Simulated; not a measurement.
# GaS (layers cut from the bulk crystal): band gap by G0W0 on PBEsol

Aim: the quasiparticle gap of GaS (layers cut from the bulk crystal), starting from PBEsol.

Calculated with an electronic-structure code; PBEsol, then G0W0 on it, plane waves, PAW.

## 1. The structure

The cell holds 12 atoms: 6 S and 6 Ga. Cell: a = 3.604 Å, b = 3.604 Å, c = 68.300 Å, α = 90.0°, β = 90.0°, γ = 120.0°. It derives from GaS. Regions: layer 1, 4 atoms (2 S and 2 Ga); layer 2, 4 atoms (2 S and 2 Ga); layer 3, 4 atoms (2 S and 2 Ga). Vacuum lies along c.

The start is a generated structure, not a measured one. At the settings of the band run the largest force is still 0.06 eV/Å. The Coulomb interaction is cut off across the vacuum.

The logs state that the PAW files were generated under PBE.

## 2. Relaxation

The structure is relaxed first.

This step: DFT, PBEsol-D3(BJ), plane waves, PAW; PAW set soft_1.

Input file input.yaml:

```yaml
crystal:
  lattice:
    - [3.6036486935, 0.0, 0.0]
    - [-1.8018243468, 3.120851315, 0.0]
    - [0.0, 0.0, 68.3]
  atoms:
    - { symbol: S, position: [0.76194846, 0.23805154, 0.3495899871] }
    - { symbol: Ga, position: [0.0952818, 0.9047182, 0.3651909863] }
    - { symbol: Ga, position: [0.0952818, 0.9047182, 0.4008615553] }
    - { symbol: S, position: [0.42861513, 0.57138487, 0.4164625545] }
    - { symbol: S, position: [0.0952818, 0.9047182, 0.46656372] }
    - { symbol: Ga, position: [0.42861513, 0.57138487, 0.4821647118] }
    - { symbol: Ga, position: [0.42861513, 0.57138487, 0.5178352882] }
    - { symbol: S, position: [0.76194846, 0.23805154, 0.53343628] }
    - { symbol: S, position: [0.42861513, 0.57138487, 0.5835374455] }
    - { symbol: Ga, position: [0.76194846, 0.23805154, 0.5991384447] }
    - { symbol: Ga, position: [0.76194846, 0.23805154, 0.6348090137] }
    - { symbol: S, position: [0.0952818, 0.9047182, 0.6504100129] }
  periodic: [true, true, false]
kpoints:
  mp_grid: { grid: [6, 6, 1] }
hamiltonian:
  xc: pbesol
  dispersion: d3bj
  pseudopotentials: { kind: paw, paw: { folder: soft_1 }, xc_functional: pbe }
scf:
  occupations: { method: fermi_dirac, width: 0.02 }
relax:
  f_tol: 0.01
  max_steps: 100
  cell: {}
output:
  write_density: true
  write_potential: true
  elf: true
  volumetric_format: npy
```

Launch:

```
$ dft run input.yaml --threads 4 --pin off --max-ram 17510MiB --backend cpu --events-out ev --progress --plain --runs-dir out
```

Numbers of over 12 decimals in the logs are rounded to 6 here.

The program printed:

```text
Engine: dft, aarch64-unknown-linux-gnu
Pseudopotentials: kind: paw
Pseudopotential: S, paw, valence charge 6, recommended cutoff 420 eV (normal), soft_1/S.paw
Pseudopotential: Ga, paw, valence charge 13, recommended cutoff 420 eV (normal), soft_1/Ga.paw
Functional definition: PBEsol
  exchange = pbesol_x
  correlation = pbesol_c
Crystal: 12 atoms, lattice volume = 768.133 Å³
Basis set: ecut = 420 eV, 14821 PW (Γ), exchange–correlation on 50×50×960 points (8 copies of the dense FFT grid, shifted against one another)
Bands: 69, of which v1, the nominal top of the filled ones, is band 57 counted from 1 (56 counted from 0)
Symmetry: 12 space group operations
Space group: P-3m1 (ITA 164), of the structure as read, at distance tolerance 9.2e-5 Å
k-points: 7 of 36
Non-local potential: S, projectors of the file, l = 0: 2, l = 1: 2, l = 2: 1
Non-local potential: Ga, projectors of the file, l = 0: 2, l = 1: 2, l = 2: 3, l = 3: 1
PAW form: soft (Blöchl's): semilocal exchange-correlation on the pseudo side does not see the compensation charge
PAW frozen core: S, regenerated for the run's functional, and the local potential with it (the file was generated under x = pbe(κ = 0.804, μ = 0.219515), c = pbe(β = 0.066725))
PAW frozen core: Ga, regenerated for the run's functional, and the local potential with it (the file was generated under x = pbe(κ = 0.804, μ = 0.219515), c = pbe(β = 0.066725))
PAW one-centre angular grid: S, 110 points (default); XC on 64 Gauss nodes
PAW one-centre angular grid: Ga, 590 points (default); XC on 64 Gauss nodes
Initial density: superposition of atomic densities (neutral atoms: chi_scale 0, normalization atom)
Initial wavefunctions: pseudopotential atomic-orbital guess
Functional: x = pbesol(κ = 0.804, μ = 0.123457), c = pbesol(β = 0.046)
SCF iter   1: F=—  HF=-27780.126014 eV  |F-HF|=—  |Δ(HF+E_count)|=         —  Δρ=2.43e-2  dr2=4.79e0  ethr=3.10e-3  ⟨swp⟩=15.3  Hψ=3213  notcnv=0
preconditioner: auto → Resta (q_TF=auto, 1.985 Å⁻¹)  ε∞=2.1  [insulator: Δε(μ)=2.073 eV  Ē_g=13.651 eV  σ=0.020 eV  W_gap=1.00  n_scr=42 (ndim 8)  ℏωp=14.3 eV  f_vac=0.646  D(μ)=0.00/eV (n_scr^D=0)  ε∞_Penn≈2.1  vacuum switching on, ρ_ref=1.4e-2 e/Å³]
SCF iter   2: F=—  HF=-27779.004676 eV  |F-HF|=—  |Δ(HF+E_count)|=    1.12e0  Δρ=1.31e-2  dr2=9.19e-1  ethr=3.10e-3  ⟨swp⟩=4.7  Hψ=1201  notcnv=0  defer=24
SCF iter   3: F=—  HF=-27778.921826 eV  |F-HF|=—  |Δ(HF+E_count)|=   8.29e-2  Δρ=5.33e-3  dr2=1.99e-1  ethr=8.07e-4  ⟨swp⟩=4.0  Hψ=1124  notcnv=0  defer=24
SCF iter   4: F=—  HF=-27778.899827 eV  |F-HF|=—  |Δ(HF+E_count)|=   2.20e-2  Δρ=1.41e-3  dr2=1.26e-2  ethr=1.74e-4  ⟨swp⟩=4.0  Hψ=1240  notcnv=0  defer=24
SCF iter   5: F=—  HF=-27778.900015 eV  |F-HF|=—  |Δ(HF+E_count)|=   1.88e-4  Δρ=3.70e-4  dr2=6.99e-3  ethr=1.10e-5  ⟨swp⟩=3.1  Hψ=1157  notcnv=0  defer=24
SCF iter   6: F=—  HF=-27778.899159 eV  |F-HF|=—  |Δ(HF+E_count)|=   8.56e-4  Δρ=1.90e-4  dr2=6.05e-4  ethr=6.13e-6  ⟨swp⟩=2.9  Hψ=687  notcnv=0  defer=24
SCF iter   7: F=—  HF=-27778.899255 eV  |F-HF|=—  |Δ(HF+E_count)|=   9.60e-5  Δρ=8.95e-5  dr2=7.74e-5  ethr=5.30e-7  ⟨swp⟩=3.0  Hψ=947  notcnv=0  defer=24
SCF iter   8: F=—  HF=-27778.899369 eV  |F-HF|=—  |Δ(HF+E_count)|=   1.14e-4  Δρ=2.58e-5  dr2=6.06e-6  ethr=6.79e-8  ⟨swp⟩=3.1  Hψ=1161  notcnv=0  defer=24
SCF iter   9: F=—  HF=-27778.899375 eV  |F-HF|=—  |Δ(HF+E_count)|=   6.22e-6  Δρ=1.08e-5  dr2=1.41e-6  ethr=5.31e-9  ⟨swp⟩=3.0  Hψ=974  notcnv=0  defer=24
SCF iter  10: F=—  HF=-27778.899375 eV  |F-HF|=—  |Δ(HF+E_count)|=   3.75e-7  Δρ=3.17e-6  dr2=1.57e-7  ethr=1.23e-9  ⟨swp⟩=2.9  Hψ=983  notcnv=0  defer=24
SCF iter  11: F=-27778.899375 eV  HF=-27778.899375 eV  |F-HF|=1.17e-8  |Δ(HF+E_count)|=   3.84e-8  Δρ=1.14e-6  dr2=1.65e-8  ethr=8.77e-11  ⟨swp⟩=14.0  Hψ=4912  notcnv=0
SCF 1 converged in 11 iterations: F = -27778.899375 eV  dr2 = 1.65e-8
  greatest PAW one-centre occupation: 0.995 electrons in one spin orbital (limit 2), on the Ga atom at site 9 (counted from 0), in its partial waves of l = 2
relax step   1: F+E_penalty+E_count = -27778.89937490 eV  Δ(F+E_penalty+E_count) = +0.000e0 eV  max|allowed force component| = 1.004e-1 eV/Å  Δτ_max = 0.0000 Å  P = -5.456 N/m  Ω = 768.133 Å³  fix = [c, alpha, beta]  reactions: c -0.000 N/m  (11 SCF iters, dr2 threshold 1.00e-7 eV, accepted)
[... from here on, the SCF cycles and remarks between the steps are left out ...]
relax step   2: F+E_penalty+E_count = -27779.00234563 eV  Δ(F+E_penalty+E_count) = -1.030e-1 eV  max|allowed force component| = 1.658e-1 eV/Å  Δτ_max = 0.1933 Å  P = -1.541 N/m  Ω = 743.329 Å³  energy of the carried Pulay correction = +1.469e-3 eV  fix = [c, alpha, beta]  reactions: c -0.000 N/m  (8 SCF iters, dr2 threshold 1.20e-6 eV, accepted)
relax step   3: F+E_penalty+E_count = -27779.04146126 eV  Δ(F+E_penalty+E_count) = -3.912e-2 eV  max|allowed force component| = 2.632e-2 eV/Å  Δτ_max = 0.1946 Å  P = +0.564 N/m  Ω = 739.454 Å³  energy of the carried Pulay correction = +1.702e-3 eV  fix = [c, alpha, beta]  reactions: c +0.000 N/m  (8 SCF iters, dr2 threshold 1.20e-6 eV, accepted)
relax step   4: F+E_penalty+E_count = -27779.05319778 eV  Δ(F+E_penalty+E_count) = -1.174e-2 eV  max|allowed force component| = 3.309e-2 eV/Å  Δτ_max = 0.1950 Å  P = +0.396 N/m  Ω = 742.103 Å³  energy of the carried Pulay correction = +1.542e-3 eV  fix = [c, alpha, beta]  reactions: c +0.000 N/m  (10 SCF iters, dr2 threshold 8.51e-8 eV, accepted)
relax step   5: F+E_penalty+E_count = -27779.05188734 eV  Δ(F+E_penalty+E_count) = +1.310e-3 eV  max|allowed force component| = 1.303e-1 eV/Å  Δτ_max = 0.0181 Å  P = -0.044 N/m  Ω = 744.638 Å³  energy of the carried Pulay correction = +1.390e-3 eV  fix = [c, alpha, beta]  (7 SCF iters, dr2 threshold 6.84e-8 eV, rejected (line search))
relax step   6: F+E_penalty+E_count = -27779.05410822 eV  Δ(F+E_penalty+E_count) = -9.104e-4 eV  max|allowed force component| = 4.809e-3 eV/Å  Δτ_max = 0.0088 Å  P = +0.099 N/m  Ω = 743.828 Å³  energy of the carried Pulay correction = +1.439e-3 eV  fix = [c, alpha, beta]  reactions: c +0.000 N/m  (12 SCF iters, accepted)
relax step   7: F+E_penalty+E_count = -27779.05426437 eV  Δ(F+E_penalty+E_count) = -1.561e-4 eV  max|allowed force component| = 1.677e-3 eV/Å  Δτ_max = 0.0193 Å  P = +0.014 N/m  Ω = 744.040 Å³  energy of the carried Pulay correction = +1.426e-3 eV  fix = [c, alpha, beta]  reactions: c +0.000 N/m  (8 SCF iters, dr2 threshold 2.63e-9 eV, accepted)
relax step   8: F+E_penalty+E_count = -27779.05285425 eV  Δ(F+E_penalty+E_count) = +1.410e-3 eV  max|allowed force component| = 1.735e-3 eV/Å  Δτ_max = 0.0000 Å  P = +0.014 N/m  Ω = 744.040 Å³  fix = [c, alpha, beta]  reactions: c +0.000 N/m  stress off target by 1.43e-2 N/m on what of the cell is left free  SCF on the basis re-selected at this cell (its energy is not comparable with the rows above)  (8 SCF iters)
basis re-selected at this cell: Δ(F+E_penalty+E_count) = +1.410e-3 eV, ΔP = -0.000 N/m vs the last step (what re-selecting the basis moved, of the pressure what is left beyond the Pulay correction that the steps carried, after the strain that the cell walked since its last selection, with what the two solves' SCF thresholds leave and, on support functions, any second-order correction that the steps lacked; it is no measure of the basis error at this ecutwfc). The dense FFT grid was sized anew with the basis: this SCF ran on 24×24×480 points, the steps before it on 25×25×480, so part of this shift can come from that change (see relax.cell in the input reference). [rest of the remark cut]
SCF converged after 8 iterations
Free energy (F): -27779.052854 eV
Harris-Foulkes:  -27779.052854 eV  (|F-HF|=1.20e-10)
Internal energy: -27779.052854 eV  (E = F + TS)
E sigma→0 (E₀):  -27779.052854 eV
Fermi energy:    -4.808081 eV
--- Per-component energies (eV) ---
  E_band       = -1834.099986
  E_kinetic    = 1306.606832
  E_local      = -1063780.870095  (includes V_loc(G=0)·N_el)
  E_nonlocal   = -343.557476
  E_hartree    = 532158.115917
  E_xc         = -905.578548
  E_vxc        = -832.375779  (∫ρ·V_xc dr)
  E_paw        = -15265.930299  (= ΣΔE_a)
  E_vpaw       = -2500.133083  (= ΣTr[D̂ρ^β])
  E_aug_tail   = -0.001278  (compensation charges beyond the density's cutoff)
  E_ewald      = 519049.346965
  E_disp       = -2.734444  (pairwise vdW)
  E_core_change = 5.549571  (= ΣΔE_core)
  E_smearing   = -0.000000  (= −TS)
  E_closure    = -0.000000  (closes the sum)
  Σ components = -27779.052854   (vs F -27779.052854, Δ=0.00e0)
--- Forces (eV/Å), atoms counted from 1 ---
  atom   1  S      0.00000000    -0.00000000    -0.00002323
  atom   2  Ga     0.00000000    -0.00000000     0.00130669
  atom   3  Ga    -0.00000000     0.00000000    -0.00076786
  atom   4  S     -0.00000000     0.00000000     0.00054543
  atom   5  S      0.00000000    -0.00000000    -0.00019514
  atom   6  Ga     0.00000000    -0.00000000     0.00173534
  atom   7  Ga    -0.00000000     0.00000000    -0.00173534
  atom   8  S     -0.00000000     0.00000000     0.00019514
  atom   9  S      0.00000000    -0.00000000    -0.00054543
  atom  10  Ga     0.00000000    -0.00000000     0.00076786
  atom  11  Ga    -0.00000000     0.00000000    -0.00130669
  atom  12  S     -0.00000000     0.00000000     0.00002323
  max |Σ_I F_I| component: 1.62e-17 eV/Å
--- 2D stress c σ (N/m, compression-positive) ---
        0.014305      -0.000000       0.000000
       -0.000000       0.014305       0.000000
        0.000000       0.000000       0.000000
  P = ½ c Tr σ = 0.0143 N/m
--- Band table (eV; the first three rows and the last of 7) ---
  k-point 0: bands = [... 53 lower, -6.9234, -6.8966, -6.3011, -5.6675, -3.7141, -3.4294, -3.1822, -2.6048, ... 8 higher]
  k-point 1: bands = [... 53 lower, -7.2704, -6.5574, -6.1681, -5.7877, -2.7856, -2.7007, -2.5966, -2.0249, ... 8 higher]
  k-point 2: bands = [... 53 lower, -7.8659, -6.7519, -6.6615, -6.5954, -3.7154, -3.4715, -3.2481, -2.9367, ... 8 higher]
  k-point 6: bands = [... 53 lower, -8.1952, -7.5739, -7.5739, -7.4937, -3.2447, -3.2447, -2.9515, -2.8665, ... 8 higher]
  ° read free of the cell's end (the report's vacuum.weakly_bound_levels)
--- Relaxed structure (7 steps of the walk, 6 accepted, 1 SCFs on fresh bases) ---
  F+E_penalty+E_count = -27779.05285425 eV   max|allowed force component| = 1.735e-3 eV/Å   (the final SCF, on the basis selected at the relaxed cell)
  cell:  # Å, volume = 744.0395 Å³
    - [3.546683, 2.8411267113761652e-11, 0]
    - [-1.773341, 3.071517, 0]
    - [0, 0, 68.3]
  atoms:
    - { symbol: S, position: [0.761948, 0.238052, 0.356649] }
    - { symbol: Ga, position: [0.095282, 0.904718, 0.372633] }
    - { symbol: Ga, position: [0.095282, 0.904718, 0.408040] }
    - { symbol: S, position: [0.428615, 0.571385, 0.423959] }
    - { symbol: S, position: [0.095282, 0.904718, 0.466402] }
    - { symbol: Ga, position: [0.428615, 0.571385, 0.482311] }
    - { symbol: Ga, position: [0.428615, 0.571385, 0.517689] }
    - { symbol: S, position: [0.761948, 0.238052, 0.533598] }
    - { symbol: S, position: [0.428615, 0.571385, 0.576041] }
    - { symbol: Ga, position: [0.761948, 0.238052, 0.591960] }
    - { symbol: Ga, position: [0.761948, 0.238052, 0.627367] }
    - { symbol: S, position: [0.095282, 0.904718, 0.643351] }
```

Elapsed: 61 s, on 4 threads of Arm Neoverse V2, shared host; peak memory 1.6 GiB.

Relaxation path:

| step | energy less that of the first step (eV) | largest force component (eV/Å) | volume (Å³) |
| --- | --- | --- | --- |
| 1 | 0.0000 | 0.1004 | 768.13 |
| 2 | -0.1030 | 0.1658 | 743.33 |
| 3 | -0.1421 | 0.0263 | 739.45 |
| 4 | -0.1538 | 0.0331 | 742.10 |
| 5 | -0.1525 | 0.1303 | 744.64 |
| 6 | -0.1547 | 0.0048 | 743.83 |
| 7 | -0.1549 | 0.0017 | 744.04 |
| 8* | -0.1535 | 0.0017 | 744.04 |

Relaxation steps marked * repeat the geometry before them on a plane-wave basis chosen anew for their cell, so energy and pressure can jump there. Relaxation step 5 was tried and not accepted.

The run keeps the 12 symmetry operations that it works with, so distortions that break them were not tested.

| cell as run | before | after | change |
| --- | --- | --- | --- |
| a (Å) | 3.604 | 3.547 | -1.6 % |
| b (Å) | 3.604 | 3.547 | -1.6 % |

The atoms that moved most (Å, along periodic axes as changes of fractional coordinates times the final cell, across vacuum about the mean position):

| atom | dx | dy | dz | length |
| --- | --- | --- | --- | --- |
| S4 | 0.000 | 0.000 | 0.512 | 0.512 |
| S9 | 0.000 | 0.000 | -0.512 | 0.512 |
| Ga11 | 0.000 | 0.000 | -0.508 | 0.508 |
| Ga2 | 0.000 | 0.000 | 0.508 | 0.508 |
| Ga3 | 0.000 | 0.000 | 0.490 | 0.490 |
| Ga10 | 0.000 | 0.000 | -0.490 | 0.490 |
| S12 | 0.000 | 0.000 | -0.482 | 0.482 |
| S1 | 0.000 | 0.000 | 0.482 | 0.482 |

[end of part 1 of 3]

[Paths, hosts, dates, memory and timing lines, banners, echoed tables and standing remarks are left out of the program output.]

[Logs are printed without paths, hosts, clocks, repeated set-up lines and the standing remarks that a program may print on its own settings, such as how far it seeks lower states.]

[Runs of the session that timed out or met a known fault of the program may be left out.]

[Cells called generated may have been cut or substituted from an entry of the Crystallography Open Database or the Materials Project.]

[Hosts, paths, dates, database ids (printed as entryN), source tags and the programs' standing remarks are cut or masked in the printed files.]
